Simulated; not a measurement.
## Ag_C (0) in a 128-atom cell of C (Fd-3m)

How does the lattice of C (Fd-3m) respond to Ag_C at charge 0, and which states lie at the filling edge? The model is a cell of 128 host atoms with 1 C taken out and 1 Ag put in.

Calculated with an electronic-structure code; plane-wave PAW DFT, PBEsol; relaxation and single points of a defect supercell.

## 1. Starting point

The cell holds 128 atoms: 127 C and 1 Ag. Cell: a = 10.052 Å, b = 10.052 Å, c = 10.052 Å, α = 60.0°, β = 60.0°, γ = 60.0°. It derives from C (space group Fd-3m). Nearest the centre at fractional (0.500, 0.500, 0.500): Ag85 at 0.00 Å, C86 at 1.54 Å, C54 at 1.54 Å, C78 at 1.54 Å, C84 at 1.54 Å, C53 at 2.51 Å, C55 at 2.51 Å, C83 at 2.51 Å.

The host's dielectric constants go in as inputs: 5.87 for the electrons alone, 5.87 with the ions, from a response run on this crystal (DFPT, PBEsol) at that run's own cell.

The cell's shortest repeat is 10.1 Å.

Spin is on, and the cell's moment is fixed at 1 μB.

## 2. Relaxation, PBEsol

Random displacements of about 0.05 Å break the site symmetry at the start, so that the relaxation can reach a distorted minimum if there is one. Forces are taken at one point at (¼, ¼, ¼). The electron count is odd, so at least one spin is unpaired; this run locks the moment at 1 μB.

The input, q0_M1.relax/input.yaml:

```yaml
crystal:
  lattice:
    - [0.0, 7.10752372, 7.10752372]
    - [7.10752372, 0.0, 7.10752372]
    - [7.10752372, 7.10752372, 0.0]
  atoms:
    - { symbol: C, position: [0.0, 0.0, 0.0] }
    - { symbol: C, position: [0.0625, 0.0625, 0.0625] }
[... 19 atom lines left out ...]
    - { symbol: C, position: [0.0625, 0.5625, 0.5625] }
[... 1 atom line left out ...]
    - { symbol: C, position: [0.0625, 0.5625, 0.8125] }
[... 21 atom lines left out ...]
    - { symbol: C, position: [0.3125, 0.3125, 0.5625] }
    - { symbol: C, position: [0.25, 0.25, 0.75] }
    - { symbol: C, position: [0.3125, 0.3125, 0.8125] }
[... 3 atom lines left out ...]
    - { symbol: C, position: [0.3125, 0.5625, 0.3125] }
    - { symbol: C, position: [0.25, 0.5, 0.5] }
    - { symbol: C, position: [0.3125, 0.5625, 0.5625] }
    - { symbol: C, position: [0.25, 0.5, 0.75] }
    - { symbol: C, position: [0.3125, 0.5625, 0.8125] }
[... 2 atom lines left out ...]
    - { symbol: C, position: [0.25, 0.75, 0.25] }
    - { symbol: C, position: [0.3125, 0.8125, 0.3125] }
    - { symbol: C, position: [0.25, 0.75, 0.5] }
    - { symbol: C, position: [0.3125, 0.8125, 0.5625] }
    - { symbol: C, position: [0.25, 0.75, 0.75] }
[... 6 atom lines left out ...]
    - { symbol: C, position: [0.5625, 0.0625, 0.5625] }
[... 1 atom line left out ...]
    - { symbol: C, position: [0.5625, 0.0625, 0.8125] }
[... 3 atom lines left out ...]
    - { symbol: C, position: [0.5625, 0.3125, 0.3125] }
    - { symbol: C, position: [0.5, 0.25, 0.5] }
    - { symbol: C, position: [0.5625, 0.3125, 0.5625] }
    - { symbol: C, position: [0.5, 0.25, 0.75] }
    - { symbol: C, position: [0.5625, 0.3125, 0.8125] }
[... 1 atom line left out ...]
    - { symbol: C, position: [0.5625, 0.5625, 0.0625] }
    - { symbol: C, position: [0.5, 0.5, 0.25] }
    - { symbol: C, position: [0.5625, 0.5625, 0.3125] }
    - { symbol: Ag, position: [0.5, 0.5, 0.5] }
    - { symbol: C, position: [0.5625, 0.5625, 0.5625] }
    - { symbol: C, position: [0.5, 0.5, 0.75] }
    - { symbol: C, position: [0.5625, 0.5625, 0.8125] }
[... 1 atom line left out ...]
    - { symbol: C, position: [0.5625, 0.8125, 0.0625] }
    - { symbol: C, position: [0.5, 0.75, 0.25] }
    - { symbol: C, position: [0.5625, 0.8125, 0.3125] }
    - { symbol: C, position: [0.5, 0.75, 0.5] }
    - { symbol: C, position: [0.5625, 0.8125, 0.5625] }
[... 7 atom lines left out ...]
    - { symbol: C, position: [0.8125, 0.0625, 0.5625] }
[... 4 atom lines left out ...]
    - { symbol: C, position: [0.75, 0.25, 0.25] }
    - { symbol: C, position: [0.8125, 0.3125, 0.3125] }
    - { symbol: C, position: [0.75, 0.25, 0.5] }
    - { symbol: C, position: [0.8125, 0.3125, 0.5625] }
    - { symbol: C, position: [0.75, 0.25, 0.75] }
[... 2 atom lines left out ...]
    - { symbol: C, position: [0.8125, 0.5625, 0.0625] }
    - { symbol: C, position: [0.75, 0.5, 0.25] }
    - { symbol: C, position: [0.8125, 0.5625, 0.3125] }
    - { symbol: C, position: [0.75, 0.5, 0.5] }
[... 5 atom lines left out ...]
    - { symbol: C, position: [0.75, 0.75, 0.25] }
[... 4 atom lines left out ...]
    - { symbol: C, position: [0.8125, 0.8125, 0.8125] }
  host:
    repeats: [4, 4, 4]
    atoms:
      - { symbol: C, position: [0.0, 0.0, 0.0] }
      - { symbol: C, position: [0.25, 0.25, 0.25] }
basis:
  ecutwfc: 420
  xc_grid: 2
hamiltonian:
  xc: pbesol
  pseudopotentials: { kind: paw, paw: { folder: soft_1 }, xc_functional: pbe }
kpoints:
  mp_grid: { grid: [1, 1, 1], shift: [0.25, 0.25, 0.25] }
magnetization:
  spin_polarized: true
  initial_magnetization: 1
  spin_locking: { lock_magnetization: hard }
scf:
  occupations: { method: fixed }
  max_iter: 80
output:
  forces: true
  charged_corrections:
    epsilon: 5.87
    static_epsilon: 5.87
    defect_position: [0.5, 0.5, 0.5]
relax:
  f_tol: 0.02
  max_steps: 80
  random_displacement: { amplitude: 0.05, seed: 3626 }
checkpoint:
  write: "../q0_M1.relax.run"
  compress: false
  write_wavefunctions: true
  write_every: 100000
```

Launch:

```console
> dft run input.yaml --threads 4 --pin off --max-ram 7536MiB --backend cpu --events-out ev --progress --plain --runs-dir out
```

Numbers of over 12 decimals in the logs are rounded to 6 here.

Output:

```text
[... repeated set-up lines and file paths are left out, and long positions are rounded to six places ...]
Engine: dft, aarch64-unknown-linux-gnu
Pseudopotentials: kind: paw
Pseudopotential: C, paw, valence charge 4, recommended cutoff 420 eV (normal), soft_1/C.paw
Pseudopotential: Ag, paw, valence charge 19, recommended cutoff 420 eV (normal), soft_1/Ag.paw
Functional definition: PBEsol
  exchange = pbesol_x
  correlation = pbesol_c
Crystal: 128 atoms, lattice volume = 718.100 Å³
Basis set: ecut = 420 eV, 14163 PW (Γ), exchange–correlation on 144×144×144 points (8 copies of the dense FFT grid, shifted against one another)
Bands: 392, of which v1, the nominal top of the filled ones, is band 264 counted from 1 (263 counted from 0)
Symmetry: 1 space group operations
k-points: 1
Non-local potential: C, projectors of the file, l = 0: 2, l = 1: 2, l = 2: 1
Non-local potential: Ag, projectors of the file, l = 0: 3, l = 1: 2, l = 2: 2, l = 3: 1
PAW form: soft (Blöchl's): semilocal exchange-correlation on the pseudo side does not see the compensation charge
PAW frozen core: C, regenerated for the run's functional, and the local potential with it (the file was generated under x = pbe(κ = 0.804, μ = 0.219515), c = pbe(β = 0.066725))
PAW frozen core: Ag, regenerated for the run's functional, and the local potential with it (the file was generated under x = pbe(κ = 0.804, μ = 0.219515), c = pbe(β = 0.066725))
PAW one-centre angular grid: C, 110 points (default); XC on 64 Gauss nodes
PAW one-centre angular grid: Ag, 590 points (default); XC on 64 Gauss nodes
Initial density: superposition of atomic densities (chi_scale 0.1, normalization cell, long waves kept (reshape's long-wave potential 0.33 eV rms))
Starting moments: Σ|m| = 1 μB on 128 of 128 sites
Initial wavefunctions: pseudopotential atomic-orbital guess
Functional: x = pbesol(κ = 0.804, μ = 0.123457), c = pbesol(β = 0.046)
SCF iter   1: F=—  HF=-38848.161995 eV  |F-HF|=—  |Δ(HF+E_count)|=         —  Δρ=7.19e-2 (↑7.19e-2 ↓7.15e-2)  dr2=1.10e2  dr2_m=1.22e-1  M=1.000 μB ∫|m|=1.003 μB  β_m=0.30  ethr=3.10e-3  ⟨swp⟩=4.0  Hψ=2648  notcnv=0  defer=240
preconditioner: auto → Resta (q_TF=auto, 2.591 Å⁻¹)  ε∞=4.4  [insulator: Δε(μ)=0.056 eV  Ē_g=17.208 eV  n_scr=180 (ndim 8)  ℏωp=31.6 eV  f_vac=0.000  ε∞_Penn≈4.4]
spin=Collinear: Resta preconditioning applied to the charge; magnetization (m = ρ↑ − ρ↓) channel mixes plain (no charge-response kernel on spin).
SCF iter   2: F=—  HF=-38828.362299 eV  |F-HF|=—  |Δ(HF+E_count)|=    1.98e1  Δρ=5.16e-2 (↑5.16e-2 ↓5.15e-2)  dr2=5.62e1  dr2_m=9.00e-2  M=1.000 μB ∫|m|=1.011 μB  β_m=0.65  ethr=3.10e-3  ⟨swp⟩=3.5  Hψ=1330  notcnv=0  defer=247
SCF iter   3: F=—  HF=-38808.620988 eV  |F-HF|=—  |Δ(HF+E_count)|=    1.97e1  Δρ=2.06e-2 (↑1.27e-2 ↓2.06e-2)  dr2=8.67e0  dr2_m=2.93e-1  M=1.000 μB ∫|m|=1.108 μB  β_m=0.55  ethr=3.10e-3  ⟨swp⟩=3.0  Hψ=1095  notcnv=0  defer=250
SCF iter   4: F=—  HF=-38807.065236 eV  |F-HF|=—  |Δ(HF+E_count)|=    1.56e0  Δρ=6.02e-3 (↑4.70e-3 ↓6.02e-3)  dr2=4.21e-1  dr2_m=6.97e-2  M=1.000 μB ∫|m|=1.098 μB  β_m=0.61  ethr=1.65e-3  ⟨swp⟩=2.5  Hψ=1073  notcnv=0  defer=247
SCF iter   5: F=—  HF=-38807.122315 eV  |F-HF|=—  |Δ(HF+E_count)|=   5.71e-2  Δρ=3.50e-3 (↑2.06e-3 ↓3.50e-3)  dr2=8.68e-2  dr2_m=2.40e-2  M=1.000 μB ∫|m|=1.075 μB  β_m=0.78  ethr=7.98e-5  ⟨swp⟩=3.0  Hψ=1204  notcnv=0  defer=253
SCF iter   6: F=—  HF=-38807.170654 eV  |F-HF|=—  |Δ(HF+E_count)|=   4.83e-2  Δρ=2.31e-3 (↑6.60e-4 ↓2.31e-3)  dr2=6.07e-2  dr2_m=7.27e-3  M=1.000 μB ∫|m|=1.107 μB  β_m=0.81  ethr=1.65e-5  ⟨swp⟩=3.0  Hψ=1081  notcnv=0  defer=253
SCF iter   7: F=—  HF=-38807.171580 eV  |F-HF|=—  |Δ(HF+E_count)|=   9.27e-4  Δρ=1.06e-3 (↑1.06e-3 ↓9.38e-4)  dr2=3.18e-2  dr2_m=9.03e-4  M=1.000 μB ∫|m|=1.111 μB  β_m=0.63  ethr=1.15e-5  ⟨swp⟩=3.5  Hψ=1081  notcnv=0  defer=253
SCF iter   8: F=—  HF=-38807.167561 eV  |F-HF|=—  |Δ(HF+E_count)|=   4.02e-3  Δρ=3.40e-4 (↑3.40e-4 ↓2.85e-4)  dr2=5.85e-4  dr2_m=4.97e-4  M=1.000 μB ∫|m|=1.122 μB  β_m=0.78  ethr=6.03e-6  ⟨swp⟩=3.0  Hψ=644  notcnv=0  defer=253
SCF iter   9: F=—  HF=-38807.167277 eV  |F-HF|=—  |Δ(HF+E_count)|=   2.84e-4  Δρ=1.53e-4 (↑1.53e-4 ↓1.37e-4)  dr2=1.63e-4  dr2_m=1.01e-4  M=1.000 μB ∫|m|=1.127 μB  β_m=0.89  ethr=1.11e-7  ⟨swp⟩=3.0  Hψ=1317  notcnv=0  defer=243
SCF iter  10: F=—  HF=-38807.167412 eV  |F-HF|=—  |Δ(HF+E_count)|=   1.35e-4  Δρ=9.05e-5 (↑9.05e-5 ↓8.79e-5)  dr2=7.72e-5  dr2_m=3.81e-5  M=1.000 μB ∫|m|=1.139 μB  β_m=0.86  ethr=3.10e-8  ⟨swp⟩=3.0  Hψ=1076  notcnv=0  defer=244
SCF iter  11: F=—  HF=-38807.167456 eV  |F-HF|=—  |Δ(HF+E_count)|=   4.33e-5  Δρ=7.87e-5 (↑5.62e-5 ↓7.87e-5)  dr2=1.72e-5  dr2_m=2.74e-5  M=1.000 μB ∫|m|=1.148 μB  β_m=0.93  ethr=1.47e-8  ⟨swp⟩=3.0  Hψ=1202  notcnv=0  defer=244
SCF iter  12: F=—  HF=-38807.167526 eV  |F-HF|=—  |Δ(HF+E_count)|=   7.01e-5  Δρ=7.01e-5 (↑3.13e-5 ↓7.01e-5)  dr2=3.78e-5  dr2_m=1.24e-5  M=1.000 μB ∫|m|=1.164 μB  β_m=0.97  ethr=1.90e-9  ⟨swp⟩=5.0  Hψ=2219  notcnv=0
SCF iter  13: F=—  HF=-38807.167551 eV  |F-HF|=—  |Δ(HF+E_count)|=   2.56e-5  Δρ=3.21e-5 (↑1.54e-5 ↓3.21e-5)  dr2=1.71e-5  dr2_m=1.19e-6  M=1.000 μB ∫|m|=1.179 μB  β_m=0.82  ethr=3.26e-9  ⟨swp⟩=3.5  Hψ=1293  notcnv=0  defer=245
SCF iter  14: F=-38807.167549 eV  HF=-38807.167550 eV  |F-HF|=2.75e-7  |Δ(HF+E_count)|=   1.80e-6  Δρ=5.89e-6 (↑5.89e-6 ↓5.31e-6)  dr2=6.47e-7  dr2_m=5.13e-8  M=1.000 μB ∫|m|=1.181 μB  ethr=1.90e-9  ⟨swp⟩=4.0  Hψ=1847  notcnv=0
SCF 1 converged in 14 iterations: F = -38807.167549 eV  dr2 = 6.47e-7
  greatest PAW one-centre occupation: 1.001 electrons in one spin orbital (limit 2), on the Ag atom at site 84 (counted from 0), in its partial waves of l = 1
relax step   1: F+E_penalty+E_count = -38807.16754939 eV  Δ(F+E_penalty+E_count) = +0.000e0 eV  max|allowed force component| = 2.147e1 eV/Å  Δτ_max = 0.0000 Å  (14 SCF iters, dr2 threshold 1.00e-5 eV, accepted)
[... the SCF cycles and remarks between the steps are left out from here to the last step ...]
relax step   2: F+E_penalty+E_count = -38826.01706276 eV  Δ(F+E_penalty+E_count) = -1.885e1 eV  max|allowed force component| = 7.684e0 eV/Å  Δτ_max = 0.1961 Å  (7 SCF iters, dr2 threshold 1.00e-4 eV, accepted)
relax step   3: F+E_penalty+E_count = -38829.90724281 eV  Δ(F+E_penalty+E_count) = -3.890e0 eV  max|allowed force component| = 4.612e0 eV/Å  Δτ_max = 0.2000 Å  (11 SCF iters, dr2 threshold 1.00e-4 eV, accepted)
relax step   4: F+E_penalty+E_count = -38830.80044736 eV  Δ(F+E_penalty+E_count) = -8.932e-1 eV  max|allowed force component| = 4.748e-1 eV/Å  Δτ_max = 0.2000 Å  (12 SCF iters, dr2 threshold 1.00e-4 eV, accepted)
relax step   5: F+E_penalty+E_count = -38830.60473493 eV  Δ(F+E_penalty+E_count) = +1.957e-1 eV  max|allowed force component| = 1.132e0 eV/Å  Δτ_max = 0.1626 Å  (39 SCF iters, dr2 threshold 1.41e-5 eV, rejected (line search))
relax step   6: F+E_penalty+E_count = -38830.83611769 eV  Δ(F+E_penalty+E_count) = -3.567e-2 eV  max|allowed force component| = 1.477e-1 eV/Å  Δτ_max = 0.0448 Å  (13 SCF iters, accepted)
relax step   7: F+E_penalty+E_count = -38830.83913561 eV  Δ(F+E_penalty+E_count) = -3.018e-3 eV  max|allowed force component| = 4.023e-2 eV/Å  Δτ_max = 0.0086 Å  (7 SCF iters, dr2 threshold 1.36e-6 eV, accepted)
relax step   8: F+E_penalty+E_count = -38830.83940721 eV  Δ(F+E_penalty+E_count) = -2.716e-4 eV  max|allowed force component| = 2.765e-2 eV/Å  Δτ_max = 0.0019 Å  (7 SCF iters, accepted)
relax step   9: F+E_penalty+E_count = -38830.83957522 eV  Δ(F+E_penalty+E_count) = -1.680e-4 eV  max|allowed force component| = 1.677e-2 eV/Å  Δτ_max = 0.0033 Å  (7 SCF iters, accepted)
SCF iter   1: F=—  HF=-38830.840417 eV  |F-HF|=—  |Δ(HF+E_count)|=         —  Δρ=1.80e-4 (↑1.80e-4 ↓1.38e-4)  dr2=4.23e-4  dr2_m=5.08e-5  M=1.000 μB ∫|m|=2.226 μB  β_m=0.30  ethr=9.57e-7  ⟨swp⟩=5.0  Hψ=1453  notcnv=0  defer=253
SCF iter   2: F=—  HF=-38830.840358 eV  |F-HF|=—  |Δ(HF+E_count)|=   5.86e-5  Δρ=1.19e-4 (↑1.19e-4 ↓8.81e-5)  dr2=1.35e-4  dr2_m=2.29e-5  M=1.000 μB ∫|m|=2.228 μB  β_m=0.51  ethr=8.03e-8  ⟨swp⟩=2.0  Hψ=809  notcnv=0  defer=242
SCF iter   3: F=—  HF=-38830.840328 eV  |F-HF|=—  |Δ(HF+E_count)|=   3.02e-5  Δρ=3.19e-5 (↑3.19e-5 ↓2.97e-5)  dr2=1.05e-5  dr2_m=2.60e-6  M=1.000 μB ∫|m|=2.227 μB  β_m=0.57  ethr=2.57e-8  ⟨swp⟩=2.0  Hψ=1069  notcnv=0  defer=242
SCF iter   4: F=—  HF=-38830.839664 eV  |F-HF|=—  |Δ(HF+E_count)|=   6.64e-4  Δρ=8.13e-6 (↑8.13e-6 ↓5.90e-6)  dr2=5.34e-7  dr2_m=1.80e-7  M=1.000 μB ∫|m|=2.226 μB  β_m=0.61  ethr=2.00e-9  ⟨swp⟩=3.0  Hψ=1071  notcnv=0  defer=242
iter 5 did not close the SCF: its close was put off for a magnetic moment that had not settled (scf_convergence_deferred on its scf_iter line)
SCF iter   5: F=-38830.839664 eV  HF=-38830.839664 eV  |F-HF|=3.12e-9  |Δ(HF+E_count)|=   1.33e-7  Δρ=3.53e-6 (↑2.59e-6 ↓3.53e-6)  dr2=7.67e-8  dr2_m=4.08e-8  M=1.000 μB ∫|m|=2.226 μB  β_m=0.76  ethr=1.90e-11  ⟨swp⟩=4.0  Hψ=1952  notcnv=0
iter 6 did not close the SCF: its close was put off for a magnetic moment that had not settled (scf_convergence_deferred on its scf_iter line)
SCF iter   6: F=-38830.839664 eV  HF=-38830.839664 eV  |F-HF|=4.69e-9  |Δ(HF+E_count)|=   3.59e-8  Δρ=1.11e-6 (↑1.11e-6 ↓7.72e-7)  dr2=1.07e-8  dr2_m=3.93e-9  M=1.000 μB ∫|m|=2.226 μB  β_m=0.82  ethr=1.45e-11  ⟨swp⟩=2.0  Hψ=2126  notcnv=0
SCF iter   7: F=-38830.839664 eV  HF=-38830.839664 eV  |F-HF|=1.94e-9  |Δ(HF+E_count)|=   2.39e-9  Δρ=4.06e-7 (↑1.99e-7 ↓4.06e-7)  dr2=2.47e-9  dr2_m=2.91e-10  M=1.000 μB ∫|m|=2.226 μB  ethr=2.03e-12  ⟨swp⟩=1.0  Hψ=1869  notcnv=0
SCF 10 converged in 7 iterations: F = -38830.839664 eV  dr2 = 2.47e-9
relax step  10: F+E_penalty+E_count = -38830.83966434 eV  Δ(F+E_penalty+E_count) = -8.911e-5 eV  max|allowed force component| = 3.351e-3 eV/Å  Δτ_max = 0.0045 Å  (7 SCF iters, accepted)
NSCF: frozen V_eff on 1 k-points
the band table was solved once a step of the walk had ended and its energy, with any forces and stress, was formed, with the checks that follow a solve (3556 applications of the Hamiltonian). They found nothing against the state; [...]
SCF converged after 7 iterations
Stability checked in part: among states of this total moment the steps that led to this state did not find it unstable. No probe was made; neither looks for a lower state of another moment (fixed_total_moment; see scf.lower_state_search)
Magnetization: 1.0000 μB (264.0000 up, 263.0000 down)
Absolute magnetization: 2.2772 μB (∫|ρ↑−ρ↓|, with the PAW one-centre terms)
Spin contamination: 0.6593 ħ² per cell (⟨S²⟩ above its minimum at these occupations)
Per-site moments (μB) at R_I (Å): [(-5.856321441169888e-5, 0.634272), (0.000307502, 0.633964), (4.406714344778209e-5, 0.633712), [... 125 left out ...]
Free energy (F): -38830.839664 eV
Harris-Foulkes:  -38830.839664 eV  (|F-HF|=1.94e-9)
Internal energy: -38830.839664 eV  (E = F + TS)
E sigma→0 (E₀):  -38830.839664 eV
Fermi energy:    15.718780 (↑ 15.695451, ↓ 15.718780) eV
--- Per-component energies (eV) ---
  E_band       = 2116.658098
  E_kinetic    = 11964.439565
  E_local      = -10055.780496  (includes V_loc(G=0)·N_el)
  E_nonlocal   = 2959.871503
  E_hartree    = 3217.978113
  E_xc         = -6200.934788
  E_vxc        = -7688.636449  (∫ρ·V_xc dr)
  E_paw        = -16095.778932  (= ΣΔE_a)
  E_vpaw       = -1499.193502  (= ΣTr[D̂ρ^β])
  E_aug_tail   = 0.002968  (compensation charges beyond the density's cutoff)
  E_ewald      = -24623.640100
  E_core_change = 3.002502  (= ΣΔE_core)
  E_smearing   = -0.000000  (= −TS)
  E_closure    = 0.000000  (closes the sum)
  Σ components = -38830.839664   (vs F -38830.839664, Δ=0.00e0)
--- Forces (eV/Å), atoms counted from 1 ---
  atom   1  C      0.00059605    -0.00039179     0.00019532
  atom   2  C     -0.00070723    -0.00003253     0.00019483
  [... 50 atoms left out ...]
  atom  53  C     -0.00252006     0.00095506     0.00204262
  atom  54  C     -0.00063362     0.00304530    -0.00152383
  atom  55  C     -0.00116404     0.00025033     0.00119866
  [... 5 atoms left out ...]
  atom  61  C     -0.00153254     0.00074608     0.00235772
  [... 16 atoms left out ...]
  atom  78  C      0.00224037    -0.00164743     0.00027616
  atom  79  C      0.00034044    -0.00114670     0.00032184
  [... 4 atoms left out ...]
  atom  84  C      0.00167143     0.00237782    -0.00264901
  atom  85  Ag     0.00179326     0.00087718     0.00334973
  atom  86  C      0.00175261    -0.00108581    -0.00085641
  atom  87  C     -0.00122572    -0.00137937    -0.00197732
  [... 41 atoms left out ...]
  max |Σ_I F_I| component: 1.71e-5 eV/Å
--- Band table (eV) ---
  k-point 0 ↑: bands = ["-78.9479", "-42.6134", "-42.5019", "-42.4746", [... 384 left out ...] "24.7763", "24.7850", "24.8214", "24.8464"]
  k-point 0 ↓: bands = ["-78.8331", "-42.5033", "-42.4297", "-42.3165", [... 384 left out ...] "24.7882", "24.7889", "24.8278", "24.8546"]
--- Relaxed structure (10 steps of the walk, 9 accepted, 0 SCFs on fresh bases) ---
  F+E_penalty+E_count = -38830.83966434 eV   max|allowed force component| = 3.351e-3 eV/Å
  atoms:
    - { symbol: C, position: [0.000497, -0.000198, -0.000628] }
    - { symbol: C, position: [0.063130, 0.062440, 0.061727] }
    [... 50 atoms left out ...]
    - { symbol: C, position: [0.245304, 0.501467, 0.499731] }
    - { symbol: C, position: [0.273656, 0.576828, 0.573692] }
    - { symbol: C, position: [0.246122, 0.501384, 0.751959] }
    [... 5 atoms left out ...]
    - { symbol: C, position: [0.244273, 0.754422, 0.500240] }
    [... 16 atoms left out ...]
    - { symbol: C, position: [0.577523, 0.272947, 0.573710] }
    - { symbol: C, position: [0.502077, 0.245425, 0.751967] }
    [... 4 atoms left out ...]
    - { symbol: C, position: [0.575307, 0.574625, 0.267375] }
    - { symbol: Ag, position: [0.504603, 0.503894, 0.496140] }
    - { symbol: C, position: [0.576443, 0.575728, 0.581000] }
    - { symbol: C, position: [0.502125, 0.501425, 0.755643] }
    [... 41 atoms left out ...]
```

Run time: 12 min. Hardware: 4 threads of Arm Neoverse V1, shared host; peak memory 3.4 GiB; 47 min of CPU time.

Relaxation path:

```tsv
step	energy less that of the first step (eV)	largest force component (eV/Å)
1	0.0000	21.4738
2	-18.8495	7.6841
3	-22.7397	4.6119
4	-23.6329	0.4748
5	-23.4372	1.1321
6	-23.6686	0.1477
7	-23.6716	0.0402
8	-23.6719	0.0277
9	-23.6720	0.0168
10	-23.6721	0.0034
```

Relaxation step 5 was tried and not accepted.

The atoms that moved most (Å, from the sites as typed, ahead of the random displacement, the mean shift of all atoms taken out):

```tsv
atom	dx	dy	dz	length
C86	0.231	0.231	0.189	0.377
C84	-0.229	-0.229	0.173	0.368
C78	-0.196	0.187	-0.178	0.324
C54	0.187	-0.196	-0.178	0.324
C87	0.055	0.055	0.021	0.081
C83	-0.055	-0.055	0.010	0.078
C117	0.028	0.045	0.029	0.060
C93	0.045	0.028	0.029	0.060
```

The largest force component ends at 0.0034 eV/Å, within the tolerance of 0.02 eV/Å. The energy fell by 23.67 eV, counted from the randomly displaced start.

Neighbours of Ag85 at the end:

```tsv
atom	distance (Å)
C86	1.877
C84	1.880
C78	1.896
C54	1.896
C115	2.518
C91	2.518
C93	2.522
C117	2.522
C109	2.568
C61	2.568
```

(Part 1 of 2 ends here.)

[Logs are printed without paths, hosts, clocks, repeated set-up lines and the standing remarks that a program may print on its own settings, such as how far it seeks lower states.]

[Hosts, paths, dates, database ids (printed as entryN), source tags and the programs' standing remarks are cut or masked in the printed files.]

[A defect's name tells the site on which it was built; relaxed atoms can leave that site.]

[For some hosts the program warned that the k-mesh of the response run may be too coarse for force constants and the static dielectric constant; such warnings are not shown here.]
